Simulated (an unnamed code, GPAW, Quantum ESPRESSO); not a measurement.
# Bands by layer and vacuum level of monolayer T-NiS2, part 8 of 8

Aim: the bands that angle-resolved photoemission would see on monolayer T-NiS2, and the vacuum level.

unnamed code, Quantum ESPRESSO 7.5 and GPAW 26.7.0; DFT, PBEsol, plane-wave PAW, default files, scalar-relativistic (the session's first sound run).

So far, gap on the k-mesh (eV): step 3 (relaxing the atoms, PBEsol) 0.763; step 4 (layer-resolved bands, DOS and potential, PBEsol) 0.479; step 5 (the same cell in Quantum ESPRESSO) 0.483; step 9 (GPAW, plane waves, PBEsol, GPAW) 0.521.

### 10. GPAW with atomic orbitals (continued)

Level of this step: DFT, PBEsol, PAW datasets of GPAW, numerical atomic orbitals (LCAO), scalar-relativistic (GPAW).

From the valence-band maximum. Table of planar mean, electrostatic potential by z:

z (Å), planar mean, electrostatic potential (eV) and a bar from the least value:
```
      0.0        5.7 ##############################
      0.5        5.7 ##############################
      1.0        5.7 ##############################
      1.5        5.7 ##############################
      2.0        5.7 ##############################
      2.5        5.7 ##############################
      3.0        5.7 ##############################
      3.5        5.7 ##############################
      4.0        5.7 ##############################
      4.5        5.7 ##############################
      5.0        5.7 ##############################
      5.5        5.6 ##############################
      6.0        5.3 ##############################
      6.5        3.7 ###########################
      7.0       -3.4 ##################
      7.5      -17.8 
      8.0       -8.8 ###########
      8.5      -10.1 ##########
      9.0       -8.8 ###########
      9.5      -11.5 ########
     10.0      -15.0 ####
     10.5       -0.4 ######################
     11.0        4.4 ############################
     11.5        5.5 ##############################
     12.0        5.7 ##############################
     12.5        5.7 ##############################
     13.0        5.7 ##############################
     13.5        5.7 ##############################
     14.0        5.7 ##############################
     14.5        5.7 ##############################
     15.0        5.7 ##############################
     15.5        5.7 ##############################
     16.0        5.7 ##############################
     16.5        5.7 ##############################
     17.0        5.7 ##############################
```

The DOS has structure finer than the step of the table below, so its rows give means over 0.5 eV, whole bins alone (the curve runs from -16.4 to 7.97 eV). Peaks (eV: height): -12.33: 6.01, -5.13: 4.71, -4.33: 4.76, -3.83: 3.87, -2.13: 6.63, 0.87: 3.84, 1.47: 4.50.

Table of DOS by E, zero at the valence-band maximum; means over each step:

E (eV), DOS (states/eV/cell) and a bar:
```
    -16.0       0.00 
    -15.5       0.03 
    -15.0       0.47 ###
    -14.5       0.55 ###
    -14.0       0.64 ####
    -13.5       0.78 #####
    -13.0       1.18 #######
    -12.5       3.14 ###################
    -12.0       1.21 #######
    -11.5       0.00 
    -11.0       0.00 
    -10.5       0.00 
    -10.0       0.00 
     -9.5       0.00 
     -9.0       0.00 
     -8.5       0.00 
     -8.0       0.00 
     -7.5       0.00 
     -7.0       0.05 
     -6.5       0.83 #####
     -6.0       1.21 #######
     -5.5       2.36 ##############
     -5.0       3.50 #####################
     -4.5       3.31 ####################
     -4.0       3.23 ###################
     -3.5       2.63 ################
     -3.0       2.68 ################
     -2.5       2.53 ###############
     -2.0       5.00 ##############################
     -1.5       3.72 ######################
     -1.0       2.51 ###############
     -0.5       2.08 ############
      0.0       0.37 ##
      0.5       0.98 ######
      1.0       2.82 #################
      1.5       3.43 #####################
      2.0       0.78 #####
      2.5       0.00 
      3.0       0.00 
      3.5       0.00 
      4.0       0.00 
      4.5       0.00 
      5.0       0.00 
      5.5       0.11 #
      6.0       0.87 #####
      6.5       0.79 #####
      7.0       1.61 ##########
      7.5       2.14 #############
```

Levels are drawn here with a half width of 0.1 eV, so heights of A(k,E) don't compare between steps with other widths.

### 11. One cell, several programs

Each program ran the same cell and functional with its own potentials and basis. Levels are from each run's zero of energy. The LCAO run uses a double-zeta polarised basis, which isn't converged: its levels can miss those of plane waves by tenths of an eV or more, filled ones included.

```tsv
quantity	unnamed code	QE	GPAW	GPAW LCAO
ionisation potential, upper face (eV)	5.68	5.69	5.70	5.69
level at K (eV)	-1.55	-1.57	-1.54	-1.49
level at K (eV)	-1.55	-1.57	-1.54	-1.49
level at K (eV)	0.78	0.79	0.83	0.86
level at K (eV)	0.78	0.79	0.83	0.86
level at Γ (eV)	-0.91	-0.91	-0.91	-0.90
level at Γ (eV)	-0.91	-0.91	-0.91	-0.90
level at Γ (eV)	0.00	0.00	0.00	0.00
level at Γ (eV)	0.00	0.00	0.00	0.00
level at M (eV)	1.34	1.34	1.39	1.43
level at M (eV)	1.34	1.34	1.39	1.43
level at M (eV)	1.72	1.72	1.77	1.78
level at M (eV)	1.72	1.72	1.77	1.78
```

### 12. What came out

| Property | Result |
| --- | --- |
| ionisation potential | 5.68 eV |
| electron affinity (Kohn–Sham) | 5.21 eV |

The valence top of monolayer T-NiS2 lies 5.68 eV below the vacuum and the lowest empty level 5.21 eV. The gap on the path is indirect, from Γ to a point between K and Γ. The scalar-relativistic gap is 0.20 eV wider than in the crystal as given, the usual direction, since the bands that disperse along the stacking narrow in few sheets; relaxation of the sheet may add to it. At 21.2 eV the valence spectrum has its highest listed peaks within 10.8 eV at 0.7 eV (S 3p), 1.7 eV (S 3p) and 5.1 eV (S 3p). At 1486.7 eV the valence spectrum has its highest listed peaks within 13 eV at 2.2 eV (Ni 3d), 4.3 eV (Ni 3d) and 12.5 eV (S 3s). The shell named is the one with most of the intensity, cross sections included, not always the one with most states there. In the main run, from 1486.7 eV towards hard X-rays the S 3s share grows by 42 points, as its cross section falls more slowly with photon energy than those of the shells it gains on. The plane-wave programs agree on the ionisation potential, upper face to 0.02 eV. Over the 12 levels in this table, those of QE differ from the unnamed code's by 0.006 eV on average and 0.022 eV at most, matching each to the nearest level within 0.3 eV. Over the 12 levels in this table, those of GPAW differ from the unnamed code's by 0.027 eV on average and 0.058 eV at most, matching each to the nearest level within 0.3 eV. Over the 12 levels in this table, those of GPAW LCAO differ from the unnamed code's by 0.051 eV on average and 0.092 eV at most, matching each to the nearest level within 0.3 eV. The structure comes from a computed Materials Project entry, not from a measurement. The affinity uses the Kohn–Sham gap, which is too small, so the true affinity is lower and the true ionisation potential usually higher.

Measured cost of this study's runs, whether or not they are used above (NiS2, 3 atoms), on shared hosts:

| program | run | level | k-mesh | cutoff | hardware | wall time |
| --- | --- | --- | --- | --- | --- | --- |
| unnamed code | SCF, states at listed k-points, fields at the nuclei and DOS | PBEsol, spin-polarised | 12×12×1 | 420 eV | 4 threads of Arm Neoverse V1 | 7.5 s |

Each time is that of one step. Some steps read the files of earlier runs, which need not all be listed here.

[Logs are printed without paths, hosts, clocks, repeated set-up lines and the standing remarks that a program may print on its own settings, such as how far it seeks lower states.]

[Hosts, paths, dates, database ids (printed as entryN), source tags and the programs' standing remarks are cut or masked in the printed files.]

[Maps of the electrostatic potential energy from the unnamed code leave out the sawtooth potential of an applied field or a dipole correction, so their vacuum need not be flat; work functions include it.]
